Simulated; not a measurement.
## The substitutional impurity F_N in GaN (F-43m) at charge −1

Wanted: the geometry of F_N at charge −1 in GaN (F-43m), and the states that it brings. We take a cell of 54 host atoms with 1 N taken out and 1 F put in.

Method: plane-wave PAW DFT, r2SCAN; relaxation and single points of a defect supercell at fixed charge in a uniform background.

## Step 1: Set-up

The cell holds 54 atoms: 27 Ga, 26 N and 1 F. Cell: a = 9.542 Å, b = 9.542 Å, c = 9.542 Å, α = 60.0°, β = 60.0°, γ = 60.0°. It derives from GaN (space group F-43m). Nearest the centre at fractional (0.417, 0.417, 0.417): F28 at 0.00 Å, Ga29 at 1.95 Å, Ga45 at 1.95 Å, Ga33 at 1.95 Å, Ga27 at 1.95 Å, N46 at 3.18 Å, N34 at 3.18 Å, N16 at 3.18 Å. The cell carries charge −1.

As a file:

```xyz
54
Lattice="0.0000 6.7473 6.7473 6.7473 0.0000 6.7473 6.7473 6.7473 0.0000" Properties=species:S:1:pos:R:3 pbc="T T T"
Ga    0.0000    0.0000    0.0000
N     1.1245    1.1245    1.1245
Ga    2.2491    2.2491    0.0000
N     3.3736    3.3736    1.1245
Ga    4.4982    4.4982    0.0000
N     5.6227    5.6227    1.1245
Ga    2.2491    0.0000    2.2491
N     3.3736    1.1245    3.3736
Ga    4.4982    2.2491    2.2491
N     5.6227    3.3736    3.3736
Ga    6.7473    4.4982    2.2491
N     7.8718    5.6227    3.3736
Ga    4.4982    0.0000    4.4982
N     5.6227    1.1245    5.6227
Ga    6.7473    2.2491    4.4982
N     7.8718    3.3736    5.6227
Ga    8.9964    4.4982    4.4982
N    10.1209    5.6227    5.6227
Ga    0.0000    2.2491    2.2491
N     1.1245    3.3736    3.3736
Ga    2.2491    4.4982    2.2491
N     3.3736    5.6227    3.3736
Ga    4.4982    6.7473    2.2491
N     5.6227    7.8718    3.3736
Ga    2.2491    2.2491    4.4982
N     3.3736    3.3736    5.6227
Ga    4.4982    4.4982    4.4982
F     5.6227    5.6227    5.6227
Ga    6.7473    6.7473    4.4982
N     7.8718    7.8718    5.6227
Ga    4.4982    2.2491    6.7473
N     5.6227    3.3736    7.8718
Ga    6.7473    4.4982    6.7473
N     7.8718    5.6227    7.8718
Ga    8.9964    6.7473    6.7473
N    10.1209    7.8718    7.8718
Ga    0.0000    4.4982    4.4982
N     1.1245    5.6227    5.6227
Ga    2.2491    6.7473    4.4982
N     3.3736    7.8718    5.6227
Ga    4.4982    8.9964    4.4982
N     5.6227   10.1209    5.6227
Ga    2.2491    4.4982    6.7473
N     3.3736    5.6227    7.8718
Ga    4.4982    6.7473    6.7473
N     5.6227    7.8718    7.8718
Ga    6.7473    8.9964    6.7473
N     7.8718   10.1209    7.8718
Ga    4.4982    4.4982    8.9964
N     5.6227    5.6227   10.1209
Ga    6.7473    6.7473    8.9964
N     7.8718    7.8718   10.1209
Ga    8.9964    8.9964    8.9964
N    10.1209   10.1209   10.1209
```

The host's dielectric constants go in as inputs: 6.00 for the electrons alone, 10.56 with the ions, computed on the host (DFPT, PBEsol, on the r2SCAN cell), and a cell off the functional's own equilibrium shifts the ionic part.

The cell's shortest repeat is 9.5 Å.

The total moment is held at 1 μB.

## Step 2: Geometry, r2SCAN

Each atom starts 0.05 Å or so off its site in a random direction: a symmetric start keeps its symmetry, and would miss off-centre moves and Jahn–Teller distortions. Forces are taken on a 2×2×2 shifted mesh. The cell holds 1 electron more than the neutral one, with a uniform background that keeps it neutral on the whole. The electron count is odd, so at least one spin is unpaired; this run locks the moment at 1 μB.

qm1_M1.relax/input.yaml reads:

```yaml
crystal:
  lattice:
    - [0.0, 2.24909694, 2.24909694]
    - [2.24909694, 0.0, 2.24909694]
    - [2.24909694, 2.24909694, 0.0]
  atoms:
    - { symbol: Ga, position: [0.0, 0.0, 0.0] }
    - { symbol: "N", position: [0.25, 0.25, 0.25] }
  supercell: [3, 3, 3]
  defects: [{ substitution: { at: 27, symbol: F } }]
total_charge: -1
basis:
  ecutwfc: 500
  xc_grid: 2
hamiltonian:
  xc: r2scan
  pseudopotentials: { kind: paw, paw: { folder: soft_1 } }
kpoints:
  mp_grid: { grid: [2, 2, 2], shift: [0.5, 0.5, 0.5] }
magnetization:
  spin_polarized: true
  initial_magnetization: 1
  spin_locking: { lock_magnetization: hard }
scf:
  occupations: { method: fixed }
  max_iter: 60
output:
  forces: true
  charged_corrections: { epsilon: 6.0, static_epsilon: 10.56 }
relax:
  f_tol: 0.02
  max_steps: 80
  random_displacement: { amplitude: 0.05, seed: 7476 }
checkpoint:
  write: "../qm1_M1.relax.run"
  compress: false
  write_wavefunctions: true
  write_every: 100000
```

Launch:

```
$ dft run input.yaml --threads 4 --pin off --max-ram 15073MiB --backend cpu --events-out ev --progress --plain --runs-dir out
```

Numbers of over 12 decimals in the logs are rounded to 6 here.

Log:

```text
[... repeated set-up lines and file paths are left out, and long positions are rounded to six places ...]
Warning: This run holds its total moment fixed (magnetization.spin_locking.lock_magnetization: hard) and mixes its density by anderson or broyden (scf.mixing.algorithm, typed or taken by auto). [...]
Engine: dft, x86_64-unknown-linux-gnu
Pseudopotentials: kind: paw
Pseudopotential: Ga, paw, valence charge 13, recommended cutoff 500 eV (meta_gga), soft_1/Ga.paw
Pseudopotential: N, paw, valence charge 5, recommended cutoff 500 eV (meta_gga), soft_1/N.paw
Pseudopotential: F, paw, valence charge 7, recommended cutoff 500 eV (meta_gga), soft_1/F.paw
Functional definition: r2SCAN
  parameter k0 = 0.174
  parameter k1 = 0.065
  parameter a1 = 4.9479
  exchange = r2scan_x(k0 = k0, k1 = k1, a1 = a1)
  correlation = r2scan_c
Crystal: 54 atoms, lattice volume = 614.353 Å³
Basis set: ecut = 500 eV, 15593 PW (Γ), exchange–correlation on 144×144×144 points (8 copies of the dense FFT grid, shifted against one another)
Bands: 299, of which v1, the nominal top of the filled ones, is band 245 counted from 1 (244 counted from 0)
Symmetry: 1 space group operations
k-points: 4 of 8 (time reversal used)
Non-local potential: Ga, projectors of the file, l = 0: 2, l = 1: 2, l = 2: 3, l = 3: 1
Non-local potential: N, projectors of the file, l = 0: 2, l = 1: 2, l = 2: 1
Non-local potential: F, projectors of the file, l = 0: 2, l = 1: 2, l = 2: 1
PAW form: soft (Blöchl's): semilocal exchange-correlation on the pseudo side does not see the compensation charge
PAW frozen core: Ga, regenerated for the run's functional (the file was generated under x = pbe(κ = 0.804, μ = 0.219515), c = pbe(β = 0.066725))
PAW frozen core: N, regenerated for the run's functional (the file was generated under x = pbe(κ = 0.804, μ = 0.219515), c = pbe(β = 0.066725))
PAW frozen core: F, regenerated for the run's functional (the file was generated under x = pbe(κ = 0.804, μ = 0.219515), c = pbe(β = 0.066725))
PAW one-centre angular grid: Ga, 590 points (default); XC on 160 Gauss nodes
PAW one-centre angular grid: N, 302 points (default); XC on 160 Gauss nodes
PAW one-centre angular grid: F, 302 points (default); XC on 160 Gauss nodes
Initial density: superposition of atomic densities (chi_scale 0.1, normalization cell, long waves kept (reshape's long-wave potential 0.49 eV rms))
Starting moments: Σ|m| = 1 μB on 54 of 54 sites
Initial wavefunctions: pseudopotential atomic-orbital guess
Functional: x = r2scan, c = r2scan; τ floored in thin density (d = 2e-4 eV/Å³)
SCF iter   1: F=—  HF=-113198.426315 eV  |F-HF|=—  |Δ(HF+E_count)|=         —  Δρ=7.60e-2 (↑7.45e-2 ↓7.60e-2)  dr2=1.67e2  dr2_τ=2.50e0  dr2_m=2.58e-2  M=1.000 μB ∫|m|=1.035 μB  β_m=1.20  ethr=3.10e-3  ⟨swp⟩=4.4  Hψ=6356  notcnv=0  defer=396
preconditioner: auto → Resta (q_TF=auto, 2.626 Å⁻¹)  ε∞=4.5  [insulator: Δε(μ)=0.192 eV  Ē_g=17.799 eV  n_scr=168 (ndim 8)  ℏωp=33.1 eV  f_vac=0.000  ε∞_Penn≈4.5]
spin=Collinear: Resta preconditioning applied to the charge; magnetization (m = ρ↑ − ρ↓) channel mixes plain (no charge-response kernel on spin).
SCF iter   2: F=—  HF=-113171.838823 eV  |F-HF|=—  |Δ(HF+E_count)|=    2.66e1  Δρ=3.61e-2 (↑3.61e-2 ↓3.58e-2)  dr2=3.29e1  dr2_τ=2.54e-1  dr2_m=4.74e-3  M=1.000 μB ∫|m|=1.063 μB  β_m=1.20  ethr=3.10e-3  ⟨swp⟩=4.0  Hψ=5312  notcnv=0  defer=393  κ⁻¹=1.0e0(r=1)
SCF iter   3: F=—  HF=-113168.151730 eV  |F-HF|=—  |Δ(HF+E_count)|=    3.69e0  Δρ=2.18e-2 (↑2.14e-2 ↓2.18e-2)  dr2=8.43e0  dr2_τ=4.49e-2  dr2_m=2.20e-3  M=1.000 μB ∫|m|=1.075 μB  β_m=1.20  ethr=3.10e-3  ⟨swp⟩=3.4  Hψ=3356  notcnv=0  defer=417  κ⁻¹=5.7e-2(r=2)
SCF iter   4: F=—  HF=-113167.692773 eV  |F-HF|=—  |Δ(HF+E_count)|=   4.59e-1  Δρ=1.10e-2 (↑1.10e-2 ↓1.08e-2)  dr2=1.62e0  dr2_τ=1.74e-2  dr2_m=1.27e-3  M=1.000 μB ∫|m|=1.079 μB  β_m=1.20  ethr=1.72e-3  ⟨swp⟩=3.8  Hψ=4651  notcnv=0  defer=420  κ⁻¹=4.9e-3(r=3)
SCF iter   5: F=—  HF=-113167.581069 eV  |F-HF|=—  |Δ(HF+E_count)|=   1.12e-1  Δρ=3.57e-3 (↑3.57e-3 ↓3.45e-3)  dr2=2.25e-1  dr2_τ=2.19e-3  dr2_m=9.78e-4  M=1.000 μB ∫|m|=1.082 μB  β_m=1.20  ethr=3.32e-4  ⟨swp⟩=3.8  Hψ=4006  notcnv=0  defer=420  κ⁻¹=1.2e-3(r=4)
SCF iter   6: F=—  HF=-113167.597684 eV  |F-HF|=—  |Δ(HF+E_count)|=   1.66e-2  Δρ=1.79e-3 (↑1.64e-3 ↓1.79e-3)  dr2=5.00e-2  dr2_τ=4.50e-4  dr2_m=1.61e-4  M=1.000 μB ∫|m|=1.084 μB  β_m=1.20  ethr=4.61e-5  ⟨swp⟩=2.2  Hψ=3560  notcnv=0  defer=420  κ⁻¹=1.5e-4(r=5)
SCF iter   7: F=—  HF=-113167.618054 eV  |F-HF|=—  |Δ(HF+E_count)|=   2.04e-2  Δρ=1.02e-3 (↑1.02e-3 ↓8.82e-4)  dr2=1.29e-2  dr2_τ=7.97e-5  dr2_m=1.59e-4  M=1.000 μB ∫|m|=1.083 μB  β_m=1.20  ethr=1.02e-5  ⟨swp⟩=3.1  Hψ=3991  notcnv=0  defer=420  κ⁻¹=6.3e-5(r=6)
SCF iter   8: F=—  HF=-113167.624705 eV  |F-HF|=—  |Δ(HF+E_count)|=   6.65e-3  Δρ=4.47e-4 (↑4.17e-4 ↓4.47e-4)  dr2=2.19e-3  dr2_τ=2.45e-5  dr2_m=1.36e-5  M=1.000 μB ∫|m|=1.084 μB  β_m=1.20  ethr=2.63e-6  ⟨swp⟩=2.8  Hψ=4063  notcnv=0  defer=420  κ⁻¹=1.1e-5(r=7)
SCF iter   9: F=—  HF=-113167.624821 eV  |F-HF|=—  |Δ(HF+E_count)|=   1.17e-4  Δρ=1.66e-4 (↑1.66e-4 ↓1.58e-4)  dr2=4.31e-4  dr2_τ=1.79e-6  dr2_m=1.77e-6  M=1.000 μB ∫|m|=1.084 μB  β_m=1.20  ethr=4.47e-7  ⟨swp⟩=2.4  Hψ=4317  notcnv=0  defer=420  κ⁻¹=1.6e-6(r=8)
SCF iter  10: F=—  HF=-113167.624944 eV  |F-HF|=—  |Δ(HF+E_count)|=   1.22e-4  Δρ=7.04e-5 (↑6.95e-5 ↓7.04e-5)  dr2=7.51e-5  dr2_τ=1.47e-6  dr2_m=7.65e-7  M=1.000 μB ∫|m|=1.084 μB  β_m=1.20  ethr=8.81e-8  ⟨swp⟩=2.0  Hψ=4038  notcnv=0  defer=420  κ⁻¹=4.1e-6(r=8)
SCF iter  11: F=—  HF=-113167.624974 eV  |F-HF|=—  |Δ(HF+E_count)|=   3.07e-5  Δρ=2.83e-5 (↑2.75e-5 ↓2.83e-5)  dr2=7.35e-6  dr2_τ=8.20e-8  dr2_m=1.28e-7  M=1.000 μB ∫|m|=1.084 μB  β_m=1.20  ethr=2.04e-9  ⟨swp⟩=2.4  Hψ=7053  notcnv=0  κ⁻¹=9.6e-7(r=8)
SCF iter  12: F=-113167.624993 eV  HF=-113167.624986 eV  |F-HF|=7.17e-6  |Δ(HF+E_count)|=   1.12e-5  Δρ=2.02e-5 (↑2.02e-5 ↓1.96e-5)  dr2=3.76e-6  dr2_τ=3.71e-8  dr2_m=1.27e-8  M=1.000 μB ∫|m|=1.084 μB  ethr=1.50e-9  ⟨swp⟩=3.4  Hψ=6298  notcnv=0
SCF 1 converged in 12 iterations: F = -113167.624993 eV  dr2 = 3.76e-6
  greatest PAW one-centre occupation: 0.995 electrons in one spin orbital (limit 2), on the Ga atom at site 28 (counted from 0), in its partial waves of l = 2
relax step   1: F+E_penalty+E_count = -113167.62499281 eV  Δ(F+E_penalty+E_count) = +0.000e0 eV  max|allowed force component| = 2.140e0 eV/Å  Δτ_max = 0.0000 Å  (12 SCF iters, dr2 threshold 1.00e-5 eV, accepted)
[... the SCF cycles and remarks between the steps are left out from here to the last step ...]
[...]
SCF iter   3: F=—  HF=-113170.654899 eV  |F-HF|=—  |Δ(HF+E_count)|=   2.92e-4  Δρ=2.07e-4 (↑2.00e-4 ↓2.07e-4)  dr2=4.86e-4  dr2_τ=5.63e-6  dr2_m=3.20e-7  M=1.000 μB ∫|m|=1.085 μB  β_m=1.20  ethr=4.07e-7  ⟨swp⟩=2.0  Hψ=3967  notcnv=0  defer=413  κ⁻¹=1.3e-1(r=2)
SCF iter   4: F=—  HF=-113170.654873 eV  |F-HF|=—  |Δ(HF+E_count)|=   2.65e-5  Δρ=3.88e-5 (↑3.88e-5 ↓3.88e-5)  dr2=2.61e-5  dr2_τ=3.61e-7  dr2_m=7.16e-8  M=1.000 μB ∫|m|=1.085 μB  β_m=1.20  ethr=9.93e-8  ⟨swp⟩=2.0  Hψ=3967  notcnv=0  defer=412  κ⁻¹=2.9e-3(r=3)
SCF iter   5: F=—  HF=-113170.654861 eV  |F-HF|=—  |Δ(HF+E_count)|=   1.19e-5  Δρ=2.36e-5 (↑2.36e-5 ↓2.14e-5)  dr2=9.11e-6  dr2_τ=5.64e-8  dr2_m=6.01e-8  M=1.000 μB ∫|m|=1.085 μB  β_m=1.20  ethr=5.33e-9  ⟨swp⟩=2.0  Hψ=3956  notcnv=0  defer=392  κ⁻¹=7.0e-4(r=4)
SCF iter   6: F=—  HF=-113170.654866 eV  |F-HF|=—  |Δ(HF+E_count)|=   5.32e-6  Δρ=1.42e-5 (↑1.25e-5 ↓1.42e-5)  dr2=3.42e-6  dr2_τ=1.65e-8  dr2_m=2.32e-8  M=1.000 μB ∫|m|=1.085 μB  β_m=1.20  ethr=1.86e-9  ⟨swp⟩=2.0  Hψ=3956  notcnv=0  defer=392  κ⁻¹=2.7e-4(r=5)
SCF iter   7: F=—  HF=-113170.654866 eV  |F-HF|=—  |Δ(HF+E_count)|=   4.23e-7  Δρ=4.10e-6 (↑3.93e-6 ↓4.10e-6)  dr2=2.41e-7  dr2_τ=1.78e-9  dr2_m=6.02e-9  M=1.000 μB ∫|m|=1.085 μB  β_m=1.20  ethr=7.00e-10  ⟨swp⟩=2.0  Hψ=3956  notcnv=0  defer=392  κ⁻¹=4.1e-5(r=6)
SCF iter   8: F=—  HF=-113170.654866 eV  |F-HF|=—  |Δ(HF+E_count)|=   1.34e-7  Δρ=2.67e-6 (↑2.67e-6 ↓2.63e-6)  dr2=8.98e-8  dr2_τ=1.39e-9  dr2_m=2.15e-10  M=1.000 μB ∫|m|=1.085 μB  β_m=1.20  ethr=2.04e-11  ⟨swp⟩=3.0  Hψ=6336  notcnv=0  κ⁻¹=8.6e-6(r=7)
SCF iter   9: F=-113170.654867 eV  HF=-113170.654867 eV  |F-HF|=2.32e-8  |Δ(HF+E_count)|=   2.38e-7  Δρ=1.00e-6 (↑9.91e-7 ↓1.00e-6)  dr2=1.26e-8  dr2_τ=2.03e-10  dr2_m=1.34e-10  M=1.000 μB ∫|m|=1.085 μB  ethr=1.84e-11  ⟨swp⟩=4.0  Hψ=6590  notcnv=0
SCF 15 converged in 9 iterations: F = -113170.654867 eV  dr2 = 1.26e-8
relax step  15: F+E_penalty+E_count = -113170.65486673 eV  Δ(F+E_penalty+E_count) = -5.309e-4 eV  max|allowed force component| = 6.334e-3 eV/Å  Δτ_max = 0.0069 Å  (9 SCF iters, accepted)
NSCF: frozen V_eff on 4 k-points
the band table was solved once a step of the walk had ended and its energy, with any forces and stress, was formed, with the checks that follow a solve (9328 applications of the Hamiltonian). They found nothing against the state; [...]
iter 1 solved again at ethr=2.57e-12 eV; its pass at ethr=3.10e-3 eV (dr2=1.26e-8 eV) is discarded
SCF iter   1: F=—  HF=-113170.654867 eV  |F-HF|=—  |Δ(HF+E_count)|=         —  Δρ=9.99e-7 (↑9.91e-7 ↓9.99e-7)  dr2=1.25e-8  dr2_τ=2.03e-10  dr2_m=1.34e-10  M=1.000 μB ∫|m|=1.085 μB  β_m=1.20  ethr=2.57e-12  ⟨swp⟩=2.4  Hψ=8601  notcnv=0
SCF iter   2: F=-113170.654867 eV  HF=-113170.654867 eV  |F-HF|=1.26e-8  |Δ(HF+E_count)|=   1.28e-8  Δρ=7.77e-7 (↑7.77e-7 ↓7.59e-7)  dr2=8.24e-9  dr2_τ=1.01e-10  dr2_m=7.16e-12  M=1.000 μB ∫|m|=1.085 μB  ethr=2.57e-12  ⟨swp⟩=3.0  Hψ=4460  notcnv=0
SCF 16 converged in 2 iterations: F = -113170.654867 eV  dr2 = 8.24e-9
NSCF: frozen V_eff on 4 k-points
the band table was solved once a step of the walk had ended and its energy, with any forces and stress, was formed, with the checks that follow a solve (7089 applications of the Hamiltonian). They found nothing against the state; [...]
SCF converged after 2 iterations
Stability not checked: this state was not tested for a lower state beside it, because the mixer in use, unlike msr1, does not test its closes by its own steps (another_mixer; see scf.mixing.algorithm and scf.lower_state_search)
Magnetization: 1.0000 μB (245.0000 up, 244.0000 down)
Absolute magnetization: 1.0434 μB (∫|ρ↑−ρ↓|, with the PAW one-centre terms)
Spin contamination: 0.0010 ħ² per cell (⟨S²⟩ above its minimum at these occupations)
Per-site moments (μB) at R_I (Å): [(0.0016938, 0.802722), (0.014922, 0.802609), (0.010116, 0.806127), [... 51 left out ...]
Free energy (F): -113170.654867 eV
Harris-Foulkes:  -113170.654867 eV  (|F-HF|=1.26e-8)
Internal energy: -113170.654867 eV  (E = F + TS)
E sigma→0 (E₀):  -113170.654867 eV
Fermi energy:    12.789259 (↑ 13.132285, ↓ 10.626099) eV
--- Per-component energies (eV) ---
  E_band       = -434.126197
  E_kinetic    = 6588.464452
  E_local      = -38515.302756  (includes V_loc(G=0)·N_el)
  E_nonlocal   = -1383.742368
  E_hartree    = 24368.382991
  E_xc         = -3160.210238
  E_vxc        = -3830.309674  (∫ρ·V_xc dr)
  E_paw        = -57884.732877  (= ΣΔE_a)
  E_vpaw       = -12240.749998  (= ΣTr[D̂ρ^β])
  E_aug_tail   = 0.000883  (compensation charges beyond the density's cutoff)
  E_vtau       = 210.747578  (kinetic-family band-sum trace: ∫τ·v_τ [+ j·A + Jᵃ·Aᵃ] dr)
  E_ewald      = -43165.082114
  E_core_change = -18.432841  (= ΣΔE_core)
  E_smearing   = -0.000000  (= −TS)
  E_closure    = 0.000000  (closes the sum)
  E_deformation_potential = -18.055256  (in the stress; not in F)
  Σ components = -113170.654867   (vs F -113170.654867, Δ=0.00e0)
--- Forces (eV/Å), atoms counted from 1 ---
  atom   1  Ga    -0.00071543    -0.00028376    -0.00012648
  atom   2  N     -0.00012208    -0.00029439     0.00106468
  [... 9 atoms left out ...]
  atom  12  N     -0.00187055    -0.00039545     0.00134944
  [... 3 atoms left out ...]
  atom  16  N      0.00124360     0.00085503    -0.00165045
  [... 10 atoms left out ...]
  atom  27  Ga    -0.00439633    -0.00535255     0.00142473
  atom  28  F      0.00498805     0.00364881    -0.00043265
  atom  29  Ga     0.00041885     0.00307265     0.00626179
  atom  30  N      0.00064330     0.00107295    -0.00101801
  [... 2 atoms left out ...]
  atom  33  Ga    -0.00005432    -0.00187161    -0.00147653
  atom  34  N     -0.00205281    -0.00051198    -0.00033295
  [... 10 atoms left out ...]
  atom  45  Ga    -0.00032487     0.00259223    -0.00417517
  atom  46  N     -0.00141638    -0.00297801    -0.00199707
  [... 8 atoms left out ...]
  max |Σ_I F_I| component: 2.35e-3 eV/Å
--- Charged-cell corrections in eV (Makov–Payne, q = -1.000 e, ε = 10.560) ---
  F (periodic)     = -113170.654867  (uncorrected; the corrections below are reported, never added to it)
  E_corr1          = +0.231646  (monopole, q²α_M/2εL)
  F Makov-Payne    = -113170.423221  (F + E_corr1; no measured alignment; for a localised charge, not one spread in a band: unchecked)
  no potential alignment in this run, which stands beside a crystal: run the host's input off dft write-host-input, and read the two finished runs by dft place-levels (neither reads a slab, a wire or a sheet, whose cell leaves a vacuum)
--- Band table (eV; the first three rows and the last of 8) ---
  k-point 0 ↑: bands = ["-16.3939", "-7.3121", "-6.8777", "-6.7441", [... 291 left out ...] "19.0113", "19.3102", "19.5416", "19.6708"]
  k-point 1 ↑: bands = ["-16.3939", "-7.1523", "-6.9889", "-6.8379", [... 291 left out ...] "18.9725", "19.1412", "19.3524", "19.3875"]
  [... further k-points left out ...]
--- Relaxed structure (15 steps of the walk, 14 accepted, 0 SCFs on fresh bases) ---
  F+E_penalty+E_count = -113170.65486673 eV   max|allowed force component| = 6.334e-3 eV/Å
  atoms:
    - { symbol: Ga, position: [0.002593, 0.002889, -0.001690] }
    - { symbol: N, position: [0.084171, 0.084456, 0.084911] }
    [... 9 atoms left out ...]
    - { symbol: N, position: [0.078023, 0.419360, 0.758329] }
    [... 3 atoms left out ...]
    - { symbol: N, position: [0.099387, 0.743857, 0.412777] }
    [... 10 atoms left out ...]
    - { symbol: Ga, position: [0.318574, 0.318834, 0.320218] }
    - { symbol: F, position: [0.337291, 0.337370, 0.494360] }
    - { symbol: Ga, position: [0.321820, 0.322166, 0.704682] }
    - { symbol: N, position: [0.419764, 0.420061, 0.750234] }
    [... 2 atoms left out ...]
    - { symbol: Ga, position: [0.364281, 0.644028, 0.331579] }
    - { symbol: N, position: [0.423170, 0.752323, 0.416127] }
    [... 10 atoms left out ...]
    - { symbol: Ga, position: [0.643784, 0.364602, 0.331509] }
    - { symbol: N, position: [0.752061, 0.423461, 0.416120] }
    [... 8 atoms left out ...]
```

It took 29 min on 4 threads of Intel Xeon Platinum 8375C at 2.90GHz (Ice Lake), shared host; peak memory 6.2 GiB.

The steps of the relaxation:

```tsv
step	energy less that of the first step (eV)	largest force component (eV/Å)
1	0.0000	2.1400
2	-1.3017	1.0483
3	-1.8576	0.7965
4	-2.2138	0.9369
5	-2.4734	0.6590
6	-2.6875	0.4225
7	-2.7809	0.5990
8	-2.8649	0.3254
9	-2.9036	0.3476
10	-2.9557	0.3682
11	-2.9937	0.4194
12	-3.0266	0.1232
13	-3.0293	0.0267
14	-3.0291	0.0401
15	-3.0299	0.0063
```

Relaxation step 14 was tried and not accepted.

The atoms that moved most (Å, from the sites as typed, ahead of the random displacement, the mean shift of all atoms taken out):

```tsv
atom	dx	dy	dz	length
F28	-0.020	-0.018	-1.079	1.079
Ga27	-0.195	-0.195	-0.206	0.344
Ga29	0.172	0.172	-0.162	0.292
Ga45	0.190	-0.173	0.048	0.262
Ga33	-0.173	0.190	0.048	0.262
N40	0.075	-0.076	0.058	0.122
N16	-0.076	0.075	0.058	0.122
N22	-0.077	-0.012	-0.038	0.087
```

The largest force component ends at 0.0063 eV/Å, within the tolerance of 0.02 eV/Å. The energy fell by 3.03 eV, counted from the randomly displaced start.

Neighbours of F28 at the end:

```tsv
atom	distance (Å)
Ga27	1.857
Ga29	1.872
N22	2.604
N10	2.605
Ga45	2.617
Ga33	2.617
N24	2.622
N12	2.623
```

[end of part 1 of 2]

[Logs are printed without paths, hosts, clocks, repeated set-up lines and the standing remarks that a program may print on its own settings, such as how far it seeks lower states.]

[Hosts, paths, dates, database ids (printed as entryN), source tags and the programs' standing remarks are cut or masked in the printed files.]

[A defect's name tells the site on which it was built; relaxed atoms can leave that site.]

[For some hosts the program warned that the k-mesh of the response run may be too coarse for force constants and the static dielectric constant; such warnings are not shown here.]
